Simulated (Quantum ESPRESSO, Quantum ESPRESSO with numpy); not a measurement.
Computed results, one entry a study.

```
! title: CsBr: polar coupling, polarons and model mobilities
! method: DFT LDA, scalar-relativistic, plane waves, PseudoDojo norm-conserving pseudopotentials
! program: Quantum ESPRESSO 7.5 and Quantum ESPRESSO with numpy post-processing
! settings of one run: cutoff 48 Ry, 6×6×6 k-mesh, fixed occupations, acoustic sum rule “simple”, q direction (1, 0, 0)
! notes: The database entry behind the starting cell differs from later determinations by our own check (0.1 to 0.3 % short, probably kX units). The continuum model cannot tell whether a carrier traps itself on a few atoms, as holes do in many halides and oxides. These are closed-form models on parabolic, isotropic bands, good for trends. They leave out intervalley, optical deformation and piezoelectric scattering, so where polar coupling is weak the mobilities can be several times too high, for holes up to ten times. Semilocal functionals usually give gaps that are too small, and light masses that are too light along with them. Spin–orbit coupling is left out, which can shift and split bands of the heavier elements.
! electron polaron: α = 3.79, binding 50.8 meV, Hellwarth mobility (polar modes) 24.1 cm²/Vs at 300 K
! hole polaron: α = 13.7, binding 286 meV, Hellwarth mobility (polar modes) 0.095 cm²/Vs at 300 K
! electron hydrogenic level: 42 meV, effective-mass donor or acceptor, conductivity mass and static constant
! electron bohr radius: 17.7 Å
CELL_PARAMETERS angstrom
4.28600 0.00000 0.00000
0.00000 4.28600 0.00000
0.00000 0.00000 4.28600
ATOMIC_POSITIONS crystal
Cs 0.00000 0.00000 0.00000
Br 0.50000 0.50000 0.50000
```

Measured cost of this study's runs, whether or not they are used above (CsBr, 2 atoms), on shared hosts:

| program | run | level | k-mesh | cutoff | dense mesh | hardware | runs | wall time |
| --- | --- | --- | --- | --- | --- | --- | --- | --- |
| Quantum ESPRESSO's pw.x | SCF | LDA | 4×4×4 to 6×6×6 | 29 Ry to 48 Ry | – | 4 MPI ranks of Intel Xeon Platinum 8259CL at 2.50GHz (Skylake/Cascade Lake) | 11 | 4.3 to 9.1 s each |
| Quantum ESPRESSO's pw.x | states at fixed density | LDA | 14×14×14 to 16×16×16 | 29 Ry to 48 Ry | 14×14×14 to 16×16×16 | 4 MPI ranks of Intel Xeon Platinum 8259CL at 2.50GHz (Skylake/Cascade Lake) | 4 | 18 to 59 s each |
| Quantum ESPRESSO's pw.x | bands at fixed density | LDA | – | 29 Ry to 48 Ry | – | 4 MPI ranks of Intel Xeon Platinum 8259CL at 2.50GHz (Skylake/Cascade Lake) | 10 | 3 to 73 s each |
| Quantum ESPRESSO's ph.x | phonons by linear response | LDA | 6×6×6 | 48 Ry | – | 4 MPI ranks of Intel Xeon Platinum 8259CL at 2.50GHz (Skylake/Cascade Lake) | 1 | 83 s |
| Quantum ESPRESSO's dynmat.x | zone-centre modes, IR and Raman | LDA | 6×6×6 | 48 Ry | – | 1 thread of Intel Xeon Platinum 8259CL at 2.50GHz (Skylake/Cascade Lake) | 2 | 0.64 to 0.67 s each |
| Quantum ESPRESSO's pw.x | SCF | PBE | 4×4×4 to 6×6×6 | 45 Ry to 48 Ry | – | 4 MPI ranks of Intel Xeon Platinum 8259CL at 2.50GHz (Skylake/Cascade Lake) | 8 | 6 to 17 s each |
| Quantum ESPRESSO's pw.x | states at fixed density | PBE | 14×14×14 | 45 Ry to 48 Ry | 14×14×14 | 4 MPI ranks of Intel Xeon Platinum 8259CL at 2.50GHz (Skylake/Cascade Lake) | 2 | 33 to 44 s each |
| Quantum ESPRESSO's pw.x | bands at fixed density | PBE | – | 45 Ry to 48 Ry | – | 4 MPI ranks of Intel Xeon Platinum 8259CL at 2.50GHz (Skylake/Cascade Lake) | 8 | 2.9 to 71 s each |
| Quantum ESPRESSO's pw.x | SCF | PBEsol | 4×4×4 to 6×6×6 | 48 Ry | – | 4 MPI ranks of Intel Xeon Platinum 8259CL at 2.50GHz (Skylake/Cascade Lake) | 7 | 5.5 to 8.6 s each |
| Quantum ESPRESSO's pw.x | states at fixed density | PBEsol | 14×14×14 | 48 Ry | 14×14×14 | 4 MPI ranks of Intel Xeon Platinum 8259CL at 2.50GHz (Skylake/Cascade Lake) | 1 | 42 s |
| Quantum ESPRESSO's pw.x | bands at fixed density | PBEsol | – | 48 Ry | – | 4 MPI ranks of Intel Xeon Platinum 8259CL at 2.50GHz (Skylake/Cascade Lake) | 7 | 2.9 to 67 s each |
| Quantum ESPRESSO's pw.x | SCF | PBE, spin-orbit | 6×6×6 | 48 Ry | – | 4 MPI ranks of Intel Xeon Platinum 8259CL at 2.50GHz (Skylake/Cascade Lake) | 1 | 30 s |
| Quantum ESPRESSO's pw.x | states at fixed density | PBE, spin-orbit | 12×12×12 | 48 Ry | 12×12×12 | 4 MPI ranks of Intel Xeon Platinum 8259CL at 2.50GHz (Skylake/Cascade Lake) | 1 | 2.2 min |
| Quantum ESPRESSO's pw.x | bands at fixed density | PBE, spin-orbit | – | 48 Ry | – | 4 MPI ranks of Intel Xeon Platinum 8259CL at 2.50GHz (Skylake/Cascade Lake) | 1 | 5.1 min |
| Quantum ESPRESSO's pw.x | cell relaxation | LDA | 6×6×6 | 48 Ry | – | 4 MPI ranks of Intel Xeon Platinum 8259CL at 2.50GHz (Skylake/Cascade Lake) | 1 | 47 s |
| Quantum ESPRESSO's pw.x | SCF (altered settings) | LDA | 6×6×6 | 12 Ry | – | 4 MPI ranks of Intel Xeon Platinum 8259CL at 2.50GHz (Skylake/Cascade Lake) | 1 | 2.1 s |
| Quantum ESPRESSO's pw.x | states at fixed density (altered settings) | LDA | 14×14×14 | 12 Ry | 14×14×14 | 4 MPI ranks of Intel Xeon Platinum 8259CL at 2.50GHz (Skylake/Cascade Lake) | 1 | 5.1 s |
| Quantum ESPRESSO's pw.x | bands at fixed density (altered settings) | LDA | – | 12 Ry | – | 4 MPI ranks of Intel Xeon Platinum 8259CL at 2.50GHz (Skylake/Cascade Lake) | 1 | 7.4 s |

Each time is that of one step. Some steps read the files of earlier runs, which need not all be listed here.

[Launcher and loader lines and one remark on files are left out of these logs.]

[Logs are printed without paths, hosts, clocks, repeated set-up lines and the standing remarks that a program may print on its own settings, such as how far it seeks lower states.]

[Hosts, paths, dates, database ids (printed as entryN), source tags and the programs' standing remarks are cut or masked in the printed files.]
